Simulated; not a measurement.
A series of runs on Si3N4 (P6_3/m).

```xyz
14
Lattice="7.6044 0.0000 0.0000 -3.8022 6.5856 0.0000 0.0000 0.0000 2.9063" Properties=species:S:1:pos:R:3 pbc="T T T"
Si    5.1801    1.1496    0.7266
Si    1.5945    5.0609    2.1797
Si    4.0188    3.9113    0.7266
Si   -1.3779    5.4360    2.1797
Si    2.2077    1.5247    0.7266
Si   -0.2166    2.6743    2.1797
N    -1.0237    2.1748    0.7266
N     5.2091    0.2009    2.1797
N     2.4306    4.6116    0.7266
N     4.8259    4.4108    2.1797
N    -1.4069    6.3847    0.7266
N     1.3716    1.9740    2.1797
N     3.8022    2.1952    0.7266
N     0.0000    4.3904    2.1797
```

The cell and positions come from the Crystallography Open Database and are kept as given unless a step says otherwise.

Gaps on one mesh (3×3×4 mesh, 607 empty bands, screening to 150 eV, PAW set soft_1 files) as the start is changed. Program: an electronic-structure code.

| run | exact-exchange fraction | start gap (eV) | G0W0 gap (eV) |
| --- | --- | --- | --- |
| PBE | 0 | 4.394 | 6.129 |
| PBE with 20 % exact exchange | 0.2 | 6.164 | 6.812 |
| PBE with 35 % exact exchange | 0.35 | 7.519 | 7.267 |
| PBE with 50 % exact exchange | 0.5 | 8.895 | 7.682 |
| PBE with 75 % exact exchange | 0.75 | 11.225 | 8.296 |

Question: Fit the last column against the exact-exchange fraction by a straight line and predict the withheld run, PBE with 40 % exact exchange (exact-exchange fraction = 0.4). How good is the prediction?

Least squares: the means are x = 0.36 and y = 7.237 eV; Σ(x − x̄)(y − ȳ) = 0.9418 and Σ(x − x̄)² = 0.327, so the slope is 2.88.

G0W0: 6.200 +2.8800 x eV, with an r.m.s. residual of 0.056 eV. It predicts 7.352 eV; the run gave 7.410 eV, a miss of +0.058 eV, 3 % of the range of the series. The prediction is good.

The start's gap rises by 9.11 eV per unit and the G0W0 gap by 2.88 eV, 32 % of it: G0W0 removes part of the dependence on its start, not all.

Limits: not at the basis limit; coarse k mesh.

Measured cost of this study's runs, whether or not they are used above (G0W0, Si3N4, 14 atoms, k-mesh 3×3×4, cutoff 420 eV, 607 empty bands, screening cutoff 150 eV, contour deformation), all on 1 × NVIDIA H100 80GB HBM3 (shared by up to 6 runs) with 2 threads of AMD EPYC 7R13 (Zen 3), shared host:

| level | runs | wall time |
| --- | --- | --- |
| PBE | 1 | 26 s |
| PBE-type hybrid | 5 | 61 to 95 s each |

[Paths, hosts, dates, memory and timing lines, banners, echoed tables and standing remarks are left out of the program output.]

[Logs are printed without paths, hosts, clocks, repeated set-up lines and the standing remarks that a program may print on its own settings, such as how far it seeks lower states.]

[Runs of the session that timed out or met a known fault of the program may be left out.]

[Cells called generated may have been cut or substituted from an entry of the Crystallography Open Database or the Materials Project.]

[Hosts, paths, dates, database ids (printed as entryN), source tags and the programs' standing remarks are cut or masked in the printed files.]
